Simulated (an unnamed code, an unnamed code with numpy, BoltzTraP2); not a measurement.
# Carriers in CaC2, part 3 of 4

Aim: where do the bands of CaC2 have their extrema, how heavy are electrons and holes, and what Seebeck coefficient follows?

unnamed code; DFT PBEsol, scalar-relativistic, plane waves, PAW.

So far, gap on the ground-state mesh (eV): step 2 (a first look on a coarse mesh) 2.35; step 3 (relaxation) 2.19; step 5 (bands over the whole zone) 2.19.

**9. Transport from the interpolated bands**

The bands are interpolated by star functions and summed on a fine mesh. With rigid bands and one relaxation time τ, the Seebeck coefficient is free of τ and the conductivities scale with it.

This step: DFT PBEsol, scalar-relativistic, plane waves, PAW (unnamed code with numpy post-processing).

This step gave:

- hole density-of-states mass at 300 K: 2.22 m_e, all valleys
- electron density-of-states mass at 300 K: 0.672 m_e, all valleys; rough where light
- gap used: 2.152 eV

Rigid bands, constant relaxation time; rows that the mesh does not resolve are left out. Transport, by row, the first 40 of 48 rows:

```
T (K)  doping (cm^-3, + holes)  mu - E_VBM (eV)  S x (uV/K)  S y (uV/K)  S z (uV/K)  sigma/tau x (1/(Ω m s))  sigma/tau y (1/(Ω m s))  sigma/tau z (1/(Ω m s))  kappa_e/tau x (W/(m K s))  kappa_e/tau y (W/(m K s))  kappa_e/tau z (W/(m K s))  S² sigma/tau x (W/(m K² s))  S² sigma/tau y (W/(m K² s))  S² sigma/tau z (W/(m K² s))  R_H, B along z (cm³/C)  Lorenz number (1e-8 V²/K²)  conductivity mass (m_e)  minority/majority carriers  mean S with tau ~ 1/DOS (uV/K)
  300                 -1.00e21            2.536       -54.4       -45.7       -48.2                  1.91e19                  3.38e19                  6.27e19                    1.40e14                    2.49e14                    4.65e14                      5.65e10                      7.07e10                      1.46e11                -0.00352                        2.46                    0.731                    2.10e-44                            -9.6
  300                 -3.00e20             2.37       -55.8       -50.7         -55                  5.22e18                  1.14e19                  1.97e19                    4.06e13                    8.47e13                    1.47e14                      1.63e10                      2.93e10                      5.95e10                 -0.0191                         2.5                    0.699                    4.20e-41                           -18.2
  300                 -1.00e20            2.259       -91.2       -89.9       -95.4                  1.87e18                  4.23e18                  6.77e18                    1.25e13                    2.76e13                    4.51e13                      1.56e10                      3.42e10                      6.17e10                 -0.0611                        2.21                    0.656                    9.50e-39                           -59.5
  300                 -3.00e19             2.19      -163.4      -163.9      -169.7                  5.95e17                  1.34e18                  2.06e18                    3.58e12                    7.95e12                    1.26e13                      1.59e10                      3.60e10                      5.92e10                  -0.207                        2.02                    0.635                    4.40e-37                          -124.4
  300                 -1.00e19             2.15      -246.2      -247.8      -253.8                  2.03e17                  4.56e17                  6.87e17                    1.16e12                    2.58e12                    4.04e12                      1.23e10                      2.80e10                      4.42e10                  -0.622                        1.93                    0.628                    6.40e-36                          -203.1
  300                 -3.00e18            2.114      -345.4      -347.3      -353.5                  6.17e16                  1.38e17                  2.06e17                    3.45e11                    7.65e11                    1.19e12                       7.36e9                      1.66e10                      2.58e10                   -2.07                        1.89                    0.625                    8.40e-35                          -300.4
  300                 -1.00e18            2.085      -438.7      -440.7        -447                  2.06e16                  4.61e16                  6.88e16                    1.15e11                    2.54e11                    3.94e11                       3.97e9                       8.94e9                      1.37e10                   -6.22                        1.88                    0.624                    7.90e-34                          -393.1
  300                 -1.00e17            2.025      -636.5      -638.5      -644.9                  2.07e15                  4.61e15                  6.88e15                    1.15e10                    2.53e10                    3.93e10                       8.38e8                       1.88e9                       2.86e9                   -62.2                        1.87                    0.624                    8.10e-32                          -590.6
  300                  1.00e17           0.1738         799       803.9       791.5                  1.46e15                  4.96e15                  9.42e14                     8.11e9                    2.85e10                     4.75e9                       9.32e8                       3.20e9                       5.90e8                    61.5                        1.87                     1.15                    8.10e-32                           750.9
  300                  1.00e18           0.1142       600.7       605.6       593.1                  1.46e16                  4.96e16                  9.42e15                    8.11e10                    2.85e11                    4.75e10                       5.27e9                      1.82e10                       3.31e9                    6.15                        1.88                     1.15                    8.10e-34                           552.6
  300                  3.00e18           0.0856       506.2       511.1       498.6                  4.38e16                  1.49e17                  2.82e16                    2.44e11                    8.57e11                    1.43e11                      1.12e10                      3.88e10                       7.02e9                    2.05                        1.88                     1.15                    8.90e-35                           458.2
  300                  1.00e19           0.0537       403.1         408       395.5                  1.46e17                  4.96e17                  9.40e16                    8.14e11                    2.87e12                    4.76e11                      2.37e10                      8.25e10                      1.47e10                   0.615                        1.88                     1.15                    7.80e-36                           355.5
  300                  3.00e19           0.0233       310.2       315.2       302.5                  4.37e17                  1.49e18                  2.80e17                    2.46e12                    8.67e12                    1.43e12                      4.20e10                      1.48e11                      2.57e10                   0.205                         1.9                     1.15                    8.00e-37                           263.6
  300                  1.00e20          -0.0147       212.7       217.6       204.3                  1.44e18                  4.96e18                  9.18e17                    8.41e12                    2.97e13                    4.84e12                      6.54e10                      2.35e11                      3.83e10                  0.0613                        1.95                     1.15                    5.50e-38                           168.8
  300                  3.00e20          -0.0615         134       138.7       123.7                  4.24e18                  1.49e19                  2.61e18                    2.63e13                    9.41e13                    1.46e13                      7.62e10                      2.86e11                      4.00e10                  0.0204                        2.07                     1.17                    3.00e-39                            94.5
  300                  1.00e21           -0.146        72.1        75.8        53.7                  1.32e19                  4.84e19                  7.15e18                    9.02e13                    3.33e14                    4.33e13                      6.86e10                      2.77e11                      2.06e10                 0.00606                        2.26                     1.23                    3.40e-41                            35.1
  600                 -1.00e21             2.52       -97.7       -84.5         -90                  1.89e19                  3.33e19                  6.21e19                    2.71e14                    4.83e14                    9.11e14                      1.80e11                      2.37e11                      5.03e11                -0.00306                        2.43                     0.74                    1.80e-22                           -20.3
  600                 -3.00e20             2.35      -126.4      -111.1      -119.1                  5.36e18                  1.12e19                  1.95e19                    9.10e13                    1.72e14                    3.07e14                      8.56e10                      1.38e11                      2.76e11                 -0.0173                        2.64                    0.705                    1.60e-20                           -44.1
  600                 -1.00e20            2.235        -174      -165.1      -174.1                  1.84e18                  4.03e18                  6.66e18                    2.80e13                    5.49e13                    9.50e13                      5.56e10                      1.10e11                      2.02e11                 -0.0582                        2.37                    0.675                    4.40e-19                          -109.7
  600                 -3.00e19            2.147      -258.7      -252.6      -261.9                  5.66e17                  1.26e18                  2.02e18                    7.94e12                    1.58e13                    2.69e13                      3.79e10                      8.01e10                      1.38e11                    -0.2                         2.2                    0.661                    8.00e-18                          -197.6
  600                 -1.00e19            2.082      -347.6      -342.4      -351.7                  1.91e17                  4.23e17                  6.75e17                    2.59e12                    5.19e12                    8.81e12                      2.30e10                      4.96e10                      8.35e10                  -0.603                        2.15                    0.656                    8.40e-17                          -286.7
  600                 -3.00e18            2.017      -449.3      -444.4      -453.7                  5.74e16                  1.28e17                  2.03e17                    7.73e11                    1.55e12                    2.62e12                      1.16e10                      2.52e10                      4.17e10                   -2.01                        2.13                    0.654                    9.90e-16                          -388.4
  600                 -1.00e18            1.959      -543.3      -538.5      -547.9                  1.92e16                  4.26e16                  6.76e16                    2.57e11                    5.15e11                    8.72e11                       5.66e9                      1.23e10                      2.03e10                   -6.05                        2.12                    0.654                    9.00e-15                          -482.4
  600                 -1.00e17             1.84      -741.5      -736.7      -746.1                  1.92e15                  4.26e15                  6.76e15                    2.57e10                    5.14e10                    8.71e10                       1.05e9                       2.31e9                       3.76e9                   -60.5                        2.12                    0.654                    9.10e-13                          -680.6
  600                  1.00e17           0.4065       895.4       901.9       874.3                  1.36e15                  4.82e15                  7.83e14                    1.52e10                    5.56e10                     7.26e9                       1.09e9                       3.92e9                       5.98e8                    61.2                        1.87                     1.21                    9.10e-13                           837.2
  600                  1.00e18           0.2874         697       703.5       675.9                  1.36e16                  4.82e16                  7.82e15                    1.52e11                    5.56e11                    7.26e10                       6.59e9                      2.39e10                       3.57e9                    6.11                        1.87                     1.21                    9.10e-15                           638.8
  600                  3.00e18           0.2304       602.4       608.9       581.3                  4.07e16                  1.45e17                  2.35e16                    4.56e11                    1.67e12                    2.18e11                      1.48e10                      5.37e10                       7.93e9                    2.04                        1.87                     1.21                    1.00e-15                           544.2
  600                  1.00e19           0.1677       498.9       505.4       477.7                  1.36e17                  4.82e17                  7.81e16                    1.52e12                    5.57e12                    7.26e11                      3.37e10                      1.23e11                      1.78e10                   0.611                        1.87                     1.21                    9.00e-17                           440.8
  600                  3.00e19           0.1097         405       411.4       383.6                  4.06e17                  1.45e18                  2.33e17                    4.56e12                    1.67e13                    2.18e12                      6.66e10                      2.45e11                      3.43e10                   0.204                        1.88                     1.22                    9.80e-18                           346.9
  600                  1.00e20            0.043       303.8       310.1       281.8                  1.34e18                  4.81e18                  7.63e17                    1.53e13                    5.61e13                    7.28e12                      1.24e11                      4.62e11                      6.06e10                  0.0611                         1.9                     1.22                    8.10e-19                           246.1
  600                  3.00e20          -0.0257       216.1       222.1       192.6                  3.96e18                  1.43e19                  2.18e18                    4.62e13                    1.70e14                    2.19e13                      1.85e11                      7.06e11                      8.07e10                  0.0203                        1.94                     1.24                    7.10e-20                           158.8
  600                  1.00e21          -0.1247       133.4       138.3       107.1                  1.24e19                  4.60e19                  6.06e18                    1.53e14                    5.68e14                    7.40e13                      2.21e11                      8.80e11                      6.96e10                 0.00606                        2.06                     1.31                    3.10e-21                              76
  900                 -1.00e21            2.496        -131      -116.4      -123.7                  1.87e19                  3.25e19                  6.13e19                    3.78e14                    6.67e14                    1.27e15                      3.21e11                      4.41e11                      9.38e11                -0.00255                        2.29                    0.751                    5.60e-15                           -41.8
  900                 -3.00e20            2.316      -186.3      -166.1      -176.4                  5.47e18                  1.08e19                  1.91e19                    1.33e14                    2.42e14                    4.44e14                      1.90e11                      2.97e11                      5.96e11                 -0.0147                        2.57                    0.717                    1.90e-13                           -79.4
  900                 -1.00e20             2.19      -250.2      -232.1      -243.7                  1.83e18                  3.80e18                  6.51e18                    4.54e13                    8.30e13                    1.50e14                      1.15e11                      2.05e11                      3.87e11                 -0.0511                        2.54                    0.696                    2.90e-12                          -152.5
  900                 -3.00e19            2.079      -340.5      -324.1      -336.2                  5.55e17                  1.17e18                  1.97e18                    1.35e13                    2.48e13                    4.44e13                      6.44e10                      1.23e11                      2.23e11                  -0.178                        2.49                    0.686                    4.10e-11                          -247.2
  900                 -1.00e19            1.988        -431      -415.2      -427.4                  1.86e17                  3.93e17                  6.58e17                    4.50e12                    8.24e12                    1.47e13                      3.45e10                      6.78e10                      1.20e11                  -0.541                        2.47                    0.683                    3.90e-10                            -339
  900                 -3.00e18            1.893      -533.3      -517.7        -530                  5.58e16                  1.18e17                  1.98e17                    1.35e12                    2.47e12                    4.41e12                      1.59e10                      3.17e10                      5.55e10                   -1.81                        2.46                    0.682                     4.50e-9                          -441.7
  900                 -1.00e18            1.807      -627.6        -612      -624.3                  1.86e16                  3.95e16                  6.59e16                    4.49e11                    8.23e11                    1.47e12                       7.33e9                      1.48e10                      2.57e10                   -5.44                        2.45                    0.682                     4.10e-8                          -536.1
  900                 -1.00e17            1.629      -825.8      -810.3      -822.5                  1.86e15                  3.95e15                  6.59e15                    4.49e10                    8.24e10                    1.47e11                       1.27e9                       2.59e9                       4.46e9                   -54.4                        2.46                    0.682                     4.10e-6                          -734.4
```

Mean of the diagonal. Seebeck coefficient against p-type doping:

```
p-type doping (cm^-3)  300 K (μV/K)  600 K (μV/K)  900 K (μV/K)
               1.0e17           798           890           952
               1.0e18           600           692           753
               3.0e18           505           598           659
               1.0e19           402           494           555
               3.0e19           309           400           461
               1.0e20           212           299           359
               3.0e20           132           210           268
               1.0e21          67.2           126           179
```

The density of states has structure finer than the step of the table below, so its rows give means over 0.2 eV, whole bins alone (the curve runs from -1.5 to 3.64 eV). Peaks (eV: height): -0.72: 5.88.

Density of states against energy, zero at the valence-band maximum; means over each step:

energy (eV), density of states (states/eV/cell) and a bar:
```
     -1.4       3.22 #########################
     -1.2       2.49 ###################
     -1.0       2.86 ######################
     -0.8       3.78 ##############################
     -0.6       3.84 ##############################
     -0.4       1.98 ###############
     -0.2       0.71 ######
      0.0       0.12 #
      0.2       0.00 
      0.4       0.00 
      0.6       0.00 
      0.8       0.00 
      1.0       0.00 
      1.2       0.00 
      1.4       0.00 
      1.6       0.00 
      1.8       0.00 
      2.0       0.00 
      2.2       0.04 
      2.4       0.14 #
      2.6       0.44 ###
      2.8       0.57 ####
      3.0       0.59 #####
      3.2       0.62 #####
      3.4       0.68 #####
```

Settings: bands on 12×12×12 points, 1647 star functions (5 a point), sums on 63×72×77; no shift of the gap.

The thermal density-of-states mass of electrons, 0.67 mₑ, agrees with 0.67 mₑ from the curvature and the valley count.

Measured cost of this study's runs, whether or not they are used above (unnamed code, PBEsol, CaC2, 3 atoms, cutoff 420 eV), all on 2 threads of Arm Neoverse V1, shared host:

| run | k-mesh | dense mesh | runs | wall time |
| --- | --- | --- | --- | --- |
| SCF | 6×6×6 | – | 1 | 1.7 s |
| cell relaxation | 10×10×10 | – | 2 | 8.4 to 29 s each |
| SCF | 10×10×10 | – | 1 | 3.6 s |
| SCF, dense-mesh levels and bands, from a saved state | 10×10×10 | 12×12×12 | 1 | 8.8 s |
| SCF and states at listed k-points, from a saved state | 10×10×10 | – | 3 | 4.4 to 7 s each |

(Part 3 of 4 ends here.)

[Launcher and loader lines and one remark on files are left out of these logs.]

[Logs are printed without paths, hosts, clocks, repeated set-up lines and the standing remarks that a program may print on its own settings, such as how far it seeks lower states.]

[Hosts, paths, dates, database ids (printed as entryN), source tags and the programs' standing remarks are cut or masked in the printed files.]
